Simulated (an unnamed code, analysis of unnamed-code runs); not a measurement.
# Charge state +1 of V_S (site 2) in SrAl2S4 (Cccm), part 2 of 2

Aim: the structure, spin and electronic states of V_S (site 2) in SrAl2S4 (Cccm) with charge +1. The model is a cell of 126 host atoms with 1 S taken out.

unnamed code; plane-wave PAW DFT, PBEsol; relaxation and single points of a defect supercell at fixed charge in a uniform background.

So far: The starting structure; Relaxation, PBEsol.

## Step 3: Levels and charges at this geometry

Level of this step: plane-wave PAW DFT, PBEsol; single point of a charged defect supercell on the structure relaxed with PBEsol (unnamed code).

This run also reports how far each state near the gap is spread, and the spin density at the nuclei.

The input, qp1_M1.point/input.yaml:

```yaml
crystal:
  checkpoint: "../qp1_M1.relax_smeared.run"
  host: checkpoint
total_charge: 1
basis:
  ecutwfc: 420
  xc_grid: 2
hamiltonian:
  xc: pbesol
kpoints:
  mp_grid: { grid: [1, 1, 1] }
magnetization:
  spin_polarized: true
  initial_magnetization: 1
  spin_locking: { lock_magnetization: hard }
scf:
  occupations: { method: fermi_dirac, width: 0.01 }
  max_iter: 60
output:
  forces: true
  eigenvalues: true
  charged_corrections:
    epsilon: [5.15, 4.65, 4.64]
    static_epsilon: [9.32, 8.46, 7.92]
    defect_position: [0.333333, 0.5, 0.834862]
  eigenstates: { localisation: true }
  populations: true
  efg: {}
  band_densities: [{ bands: [v1, v1] }, { bands: [c1, c1] }]
  write_density: true
  write_potential: true
  volumetric_format: npy
  elf: true
checkpoint:
  read: "../qp1_M1.relax_smeared.run"
  write: "../qp1_M1.point.run"
  compress: false
  write_wavefunctions: false
  write_every: 100000
```

Run with:

```
dft run input.yaml --threads 4 --pin off --max-ram 7536MiB --backend cpu --events-out ev --progress --plain --runs-dir out
```

Numbers of over 12 decimals in the logs are rounded to 6 here.

Output:

```text
[...]
crystal.checkpoint: the structure is that of <dir>, a `relax` run, at its step 5: its result, under pbesol at a charge of 1 e; 125 atoms read, 0 with a starting moment; crystal.structure_sha256 for this input is
Sr: output.efg is read without spin–orbit coupling, which moves field gradients at and beside such atoms by some per cent and up to a factor of two; PAW files take it under magnetization.noncollinear and magnetization.spin_orbit
[...]
Crystal: 125 atoms, lattice volume = 2874.853 Å³
Basis set: ecut = 420 eV, 56257 PW (Γ), exchange–correlation on 240×240×144 points (8 copies of the dense FFT grid, shifted against one another)
Bands: 482, of which v1, the nominal top of the filled ones, is band 357 counted from 1 (356 counted from 0)
Symmetry: 1 space group operations
[...]
k-points: 1
[...]
Stability of the state it starts from, as read at its close in the collinear treatment: not read negative (Ritz values of 1 − χ₀K, real part plus size of imaginary part, from 1.1 to 1.6, by its mixing steps under no symmetry); [...]
Starting moments: Σ|m| = 1 μB on 125 of 125 sites; this step starts from the density that it was given
[...]
SCF iter   1: F=—  HF=-144757.753073 eV  |F-HF|=—  |Δ(HF+E_count)|=         —  Δρ=5.11e-7 (↑5.11e-7 ↓5.07e-7)  dr2=7.88e-8  dr2_m=9.86e-11  M=1.000 μB ∫|m|=1.045 μB  β_m=0.30  ethr=3.50e-11  ⟨swp⟩=4.0  Hψ=2319  notcnv=0
[...]
SCF iter   2: F=-144757.753073 eV  HF=-144757.753073 eV  |F-HF|=2.37e-8  |Δ(HF+E_count)|=   7.42e-9  Δρ=3.35e-7 (↑3.35e-7 ↓3.30e-7)  dr2=2.99e-8  dr2_m=5.47e-11  M=1.000 μB ∫|m|=1.045 μB  ethr=1.10e-11  ⟨swp⟩=7.5  Hψ=4855  notcnv=0
SCF 1 converged in 2 iterations: F = -144757.753073 eV  dr2 = 2.99e-8
[...]
SCF converged after 2 iterations
[...]
Magnetization: 1.0000 μB (357.0000 up, 356.0000 down)
Absolute magnetization: 1.0479 μB (∫|ρ↑−ρ↓|, with the PAW one-centre terms)
[...]
Per-site moments (μB) at R_I (Å): [(0.000701936, 1.264094), (5.0348849943297925e-6, 1.258091), (-1.4626576119367587e-5, 0.927779), [... 122 left out ...]
Free energy (F): -144757.753073 eV
[...]
Internal energy: -144757.753073 eV  (E = F + TS)
E sigma→0 (E₀):  -144757.753073 eV
Fermi energy:    5.551216 (↑ 6.305900, ↓ 5.196733) eV
[...]
--- Forces (eV/Å), atoms counted from 1 ---
  atom   1  Sr     0.00066470    -0.00247581     0.00058608
  atom   2  Sr    -0.00253920    -0.00344946     0.00030484
  [... 13 atoms left out ...]
  atom  16  Sr    -0.00068227     0.00157429     0.00400195
  atom  17  Al     0.00031964     0.00289660    -0.00096688
  [... 1 atom left out ...]
  atom  19  Al    -0.00501748     0.00409863    -0.00590894
  [... 1 atom left out ...]
  atom  21  S      0.00186358     0.00057266     0.00228505
  [... 5 atoms left out ...]
  atom  27  S      0.00309494     0.00002941     0.00043736
  [... 30 atoms left out ...]
  atom  58  Sr     0.00079241    -0.00067956     0.00304721
  [... 1 atom left out ...]
  atom  60  Al     0.00049915     0.00004698    -0.00270685
  [... 3 atoms left out ...]
  atom  64  S     -0.00025379    -0.00279069     0.00129035
  [... 3 atoms left out ...]
  atom  68  S     -0.00072101    -0.00175171    -0.00358870
  [... 13 atoms left out ...]
  atom  82  S     -0.00127549    -0.00259857    -0.00206480
  [... 43 atoms left out ...]
  max |Σ_I F_I| component: 2.08e-5 eV/Å
--- PAW observables at the nuclei: V_zz in 10²¹ V/m², potentials from the cell's mean, atoms counted from 1 ---
  [... 30 lines on atoms farther from the defect left out ...]
  atom  16  Sr V_zz =    +4.833669   η = 0.7375   by run symmetry: allowed
            electrostatic potential = -5505.953707 V   contact ρ = 400380.746743 e/Å³   contact ρ_s (e/Å³): all electrons +0.029808, valence +0.029913
  atom  17  Al V_zz =    +3.788393   η = 0.4853   by run symmetry: allowed
[...]
atom  19  Al V_zz =    -1.140256   η = 0.5690   by run symmetry: allowed
[...]
atom  21  S  V_zz =    -5.712887   η = 0.8998   by run symmetry: allowed
[...]
atom  27  S  V_zz =    -4.953706   η = 0.7337   by run symmetry: allowed
[...]
atom  58  Sr V_zz =    +4.835269   η = 0.7387   by run symmetry: allowed
[...]
atom  60  Al V_zz =    +3.793700   η = 0.4850   by run symmetry: allowed
[...]
atom  64  S  V_zz =    -5.712764   η = 0.8994   by run symmetry: allowed
[...]
atom  68  S  V_zz =    -7.088653   η = 0.3827   by run symmetry: allowed
[...]
atom  82  S  V_zz =    -4.956349   η = 0.7327   by run symmetry: allowed
[...]
F Makov-Payne    = n/a  (the rows are of the electrons' constant alone; dft place-levels tells what screens the charge)
[...]
--- Band table (eV) ---
[...]
--- Löwdin populations: 125 sites ---
  site symbol       q [e]    m [muB]
     0     Sr      8.3168     0.0014
     1     Sr      8.3162    -0.0001
  [... 13 atoms left out ...]
    15     Sr      8.3143     0.0070
    16     Al      2.5566     0.3164
  [... 1 atom left out ...]
    18     Al      2.4470     0.0034
  [... 1 atom left out ...]
    20      S      6.5375     0.0296
  [... 5 atoms left out ...]
    26      S      6.5798     0.0015
  [... 30 atoms left out ...]
    57     Sr      8.3143     0.0070
  [... 1 atom left out ...]
    59     Al      2.5564     0.3159
  [... 3 atoms left out ...]
    63      S      6.5377     0.0296
  [... 3 atoms left out ...]
    67      S      6.4867     0.1448
  [... 13 atoms left out ...]
    81      S      6.5797     0.0015
  [... 43 atoms left out ...]
  spilling = 0.012347 (of n_electrons = 713.000000)
--- Band densities, each state counted as filled ---
  window                                       electrons  max residual (eV)  cut levels
  bands: [v1, v1]                    1.000000 + 1.000000             6.0e-5           0
  bands: [c1, c1]                    1.000000 + 1.000000             3.1e-5           0
```

Run time: 49 s. Hardware: 4 threads of Intel Xeon 6975P-C (Granite Rapids), shared host; peak memory 5.9 GiB.

States next to the filling edge at the first k-point, on the run's own zero (eigenstates.tsv). The participation number counts the atoms that a state is spread over, of 125; bands count from 0.

```tsv
spin	band	energy (eV)	occupation	participation	largest share on	share
down	350	4.171	1.00	44.5	S93	0.05
down	351	4.271	1.00	19.4	S96	0.09
down	352	4.317	1.00	38.6	S90	0.05
down	353	4.362	1.00	54.0	S13	0.03
down	354	4.373	1.00	43.8	S93	0.03
down	355	4.379	1.00	56.6	S55	0.03
down	356	6.009	0.00	6.3	Al17	0.26
down	357	7.980	0.00	9.4	Al17	0.21
down	358	8.213	0.00	88.7	Sr57	0.03
down	359	8.301	0.00	101.6	Sr58	0.02
down	360	8.312	0.00	88.8	Sr16	0.02
up	351	4.268	1.00	19.3	S96	0.09
up	352	4.314	1.00	38.3	S90	0.05
up	353	4.362	1.00	54.0	S13	0.03
up	354	4.373	1.00	43.8	S93	0.03
up	355	4.379	1.00	56.6	S55	0.03
up	356	5.094	1.00	6.6	Al17	0.24
up	357	7.518	0.00	6.8	Al17	0.26
up	358	8.207	0.00	87.9	Sr57	0.03
up	359	8.256	0.00	38.2	Al17	0.09
up	360	8.288	0.00	97.8	Sr58	0.03
up	361	8.309	0.00	89.9	Sr43	0.03
```

Under PBEsol at the zone centre alone, the highest filled state is spin up, spread over 7 of 125 atoms, and the lowest empty one, 0.92 eV above it, is spin down, spread over 6 of 125 atoms.

Löwdin populations of the atoms near the centre, and their excess over far atoms of the same element, which can also hold differences between inequivalent host sites (the log counts sites from 0):

```tsv
atom	distance from the centre (Å)	electrons	excess
Al17	2.38	2.557	0.112
Al60	2.39	2.556	0.112
Sr16	3.27	8.314	-0.002
Sr58	3.27	8.314	-0.002
S27	3.40	6.580	0.011
S82	3.40	6.580	0.011
S68	3.56	6.487	-0.082
S21	3.68	6.538	-0.031
```

The largest moments in the atoms' spheres: S68 0.09, Al17 0.05, Al60 0.05, S21 0.02, S64 0.02, S8 0.01 μB.

Contact couplings A = (2/3) μ0 ge μB gN μN ρs / (2S h), for each element's most abundant magnetic isotope:

```tsv
atom	isotope	distance from the centre (Å)	contact spin density (e/Å³)	A (MHz)
Al17	27Al	2.38	0.990	171.0
Al60	27Al	2.39	0.987	170.5
S68	33S	3.56	0.212	10.8
Al74	27Al	5.62	0.0483	8.3
Al6	27Al	5.62	0.0481	8.3
Al62	27Al	3.77	0.0347	6.0
Al19	27Al	3.77	0.0347	6.0
S8	33S	3.87	0.0695	3.5
S76	33S	3.87	0.0692	3.5
S22	33S	3.84	0.0674	3.4
```

Spin density in the ac plane at fractional y = 0.500, through the centre, with atoms of Sr and S within 0.45 Å of it.

Values in e/Å³, 13 rows by 16 columns, each cell a mean:
```
0.000 0.000 0.000 0.002 0.033 0.072 0.025 0.001 0.000 0.000 0.000 0.000 0.000 0.000 0.000 0.000
0.000 0.000 0.000 0.002 0.023 0.043 0.019 0.001 0.000 0.000 0.000 0.000 0.000 0.000 0.000 0.000
0.000 0.000 0.000 0.002 0.008 0.013 0.007 0.001 0.000 0.000 0.000 0.000 0.000 0.000 0.000 0.000
0.000 0.001 0.001 0.001 0.003 0.003 0.002 0.001 0.001 0.000 0.000 0.000 0.000 0.000 0.000 0.000
0.000 0.000 0.000 0.000 0.001 0.001 0.001 0.000 0.000 0.000 0.000 0.000 0.000 0.000 0.000 0.000
0.000 0.000 0.000 0.000 0.000 0.000 0.000 0.000 0.000 0.000 0.000 0.000 0.000 0.000 0.000 0.000
0.000 0.000 0.000 0.000 0.000 0.000 0.000 0.000 0.000 0.000 0.000 0.000 0.000 0.000 0.000 0.000
0.000 0.000 0.000 0.000 0.000 0.001 0.000 0.000 0.000 0.000 0.000 0.000 0.000 0.000 0.000 0.000
0.000 0.000 0.000 0.000 0.003 0.009 0.002 0.000 0.000 0.000 0.000 0.000 0.000 0.000 0.000 0.000
0.000 0.000 0.000 0.000 0.009 0.047 0.005 0.000 0.000 0.000 0.000 0.000 0.000 0.000 0.000 0.000
0.000 0.000 0.000 0.000 0.002 0.019 0.001 0.000 0.000 0.000 0.000 0.000 0.000 0.000 0.000 0.000
0.000 0.000 0.000 0.000 0.006 0.035 0.003 0.000 0.000 0.000 0.000 0.000 0.000 0.000 0.000 0.000
0.000 0.000 0.000 0.000 0.007 0.017 0.005 0.000 0.000 0.000 0.000 0.000 0.000 0.000 0.000 0.000
```
Columns run along a (17.9 Å), rows up along c (10.4 Å). Atoms in or near the plane, at fractional coordinates: Sr at (0.16, 0.25), Sr at (0.16, 0.75), S at (0.00, 0.16), S at (0.00, 0.84), Sr at (0.50, 0.25), Sr at (0.51, 0.75), S at (0.33, 0.18), Sr at (0.83, 0.25), Sr at (0.83, 0.75), S at (0.67, 0.16), S at (0.67, 0.84).

Electrostatic potential energy in the ac plane at fractional y = 0.500, through the centre, with atoms of Sr and S within 0.45 Å of it. With pseudopotentials it is smooth inside the atoms' cores, unlike the true potential.

Values in eV, 13 rows by 16 columns, each cell a mean:
```
  4   8   9   9   7   6   7   9   9   8   4   6   9   9   9   5
-17   7   3   6   8   9   8   5   3   6 -21  -7   6   2   7 -12
-17   0 -51  -9   8   9   7 -18 -45   3 -21  -8  -7 -55  -1 -13
  6  -2 -73 -17   8   9   7 -29 -65   3   6   7 -12 -72  -3   7
  9   6  -7   3   8   9   8   1  -6   7   9   9   4  -5   6   9
  6   3   7   4   3   7   2   5   7   3   7   5   4   8   3   6
  4  -8   7   0  -3   5  -6   3   6  -8   5   0  -4   8  -6   2
  7   5   6   6   7   8   6   6   6   5   8   7   5   7   5   7
  9   5 -20  -2   9   9   8  -7 -16   7   9   9   2 -17   4   9
  2   0 -74 -27   5  -7   5 -41 -63   4   0   5 -15 -79  -5   4
-20   4 -31  -7  -4 -29   1 -14 -26   4 -25 -10  -3 -38   2 -15
-12   8   5   7   3 -15   6   6   6   7 -16  -2   7   5   8  -7
  5   8   9   9   6   5   7   9   9   8   5   6   9   9   9   6
```
Columns run along a (17.9 Å; values clipped at the 3rd and 97th percentile), rows up along c (10.4 Å). Atoms in or near the plane, at fractional coordinates: Sr at (0.16, 0.25), Sr at (0.16, 0.75), S at (0.00, 0.16), S at (0.00, 0.84), Sr at (0.50, 0.25), Sr at (0.51, 0.75), S at (0.33, 0.18), Sr at (0.83, 0.25), Sr at (0.83, 0.75), S at (0.67, 0.16), S at (0.67, 0.84).

Valence density in the ac plane at fractional y = 0.500, through the centre, with atoms of Sr and S within 0.45 Å of it. It is the smooth field of the valence electrons, not physical close to the nuclei.

Ten even steps from '0' (0.0 e/Å³) to '9' (2.5 e/Å³), each cell a mean:
```
10000000000000000000000000000100000000000000
21000000000000000000000000012221000000000012
33100000000000000000000000023332000000000124
14200012100000000000012100023133100122100132
34200378510000000000168720024343101588410133
32101698930000000000397951012321002888710013
10001699820000000000398950000100002799610000
00000256410000000000146520000000000355200000
00000011000000000000001100000000000011000000
00010000001100000011000001000000010000001000
00122100012221001222100012210001221000012210
01233100013321001333100023321012332100123310
01233100012321001232100023321001332100123210
00111100001110000111000011110001111000011100
00000000000000000000000000000000000000000000
00000023200000000000023200000000000122100000
00000379720000000000389720000000001588410000
11000597940001221001596940001110002888710001
43100499930013343100499930023432002799610024
14200145310024124100145310133133100355200133
24200000000013333100000000023233100010000133
32100000000002321000000000013331000000000023
11000000000000110000000000001110000000000001
00000000000000000000000000000000000000000000
```
Columns run along a (17.9 Å), rows up along c (10.4 Å). Atoms in or near the plane, at fractional coordinates: Sr at (0.16, 0.25), Sr at (0.16, 0.75), S at (0.00, 0.16), S at (0.00, 0.84), Sr at (0.50, 0.25), Sr at (0.51, 0.75), S at (0.33, 0.18), Sr at (0.83, 0.25), Sr at (0.83, 0.75), S at (0.67, 0.16), S at (0.67, 0.84).

From the caveats of place-levels on the PBEsol run of this state at the zone centre alone, each cut to its opening words:

- charge +1 (1 μB): its only k-point is the zone centre, where a defect's energies can be off by tenths of an eV or more

## Step 4: Results

```json
{
 "charge": "+1",
 "total moment": "1.00 μB, locked in the input",
 "energy gained in the first finished relaxation of this state as set up": "3.38 eV, from the randomly displaced start",
 "largest displacement from the ideal sites": "0.17 Å",
 "atoms nearest to the centre": "Al 2.38, Al 2.39, Sr 3.27, Sr 3.27, S 3.40, S 3.40 Å",
 "correction by place-levels, image charge and alignment (PBEsol)": "0.08 eV",
 "highest filled state at the first k-point": "spin up, spread over 7 of 125 atoms",
 "lowest empty state at the first k-point": "0.92 eV above it, spin down, spread over 6 of 125 atoms",
 "largest contact hyperfine coupling": "171 MHz (27Al, Al17)"
}
```

In words: At charge +1 the cell relaxes by 3.38 eV from its start (a figure that depends in part on that start) in its first finished relaxation; after the last one (PBEsol) atoms stand up to 0.17 Å from the ideal sites; at the first k-point the highest filled state is spread over 7 of 125 atoms and the lowest empty one lies 0.92 eV above it. place-levels (PBEsol) holds charge +1 at 1 μB, and puts (+1/0) at 1.01 eV above the valence top, with a gap of 3.80 eV. The energy fell by 3.376 eV from the randomly displaced start; against the sites as typed, Sr58 ends farthest off, by 0.17 Å, once the mean shift is taken out. Against a neutral run at the same places, place-levels reads the difference in charge as narrow (1.33 Å where it is widest against the cell, wide from 2.67 Å); the carrier so read can be that of either run. Keep in mind: sampling at the zone centre alone can move energies of charged and open-shell states by tenths of an eV or more in cells of this size; PBEsol makes the gap too small and tends to spread out bound carriers.

[Logs are printed without paths, hosts, clocks, repeated set-up lines and the standing remarks that a program may print on its own settings, such as how far it seeks lower states.]

[Hosts, paths, dates, database ids (printed as entryN), source tags and the programs' standing remarks are cut or masked in the printed files.]

[A defect's name tells the site on which it was built; relaxed atoms can leave that site.]

[For some hosts the program warned that the k-mesh of the response run may be too coarse for force constants and the static dielectric constant; such warnings are not shown here.]
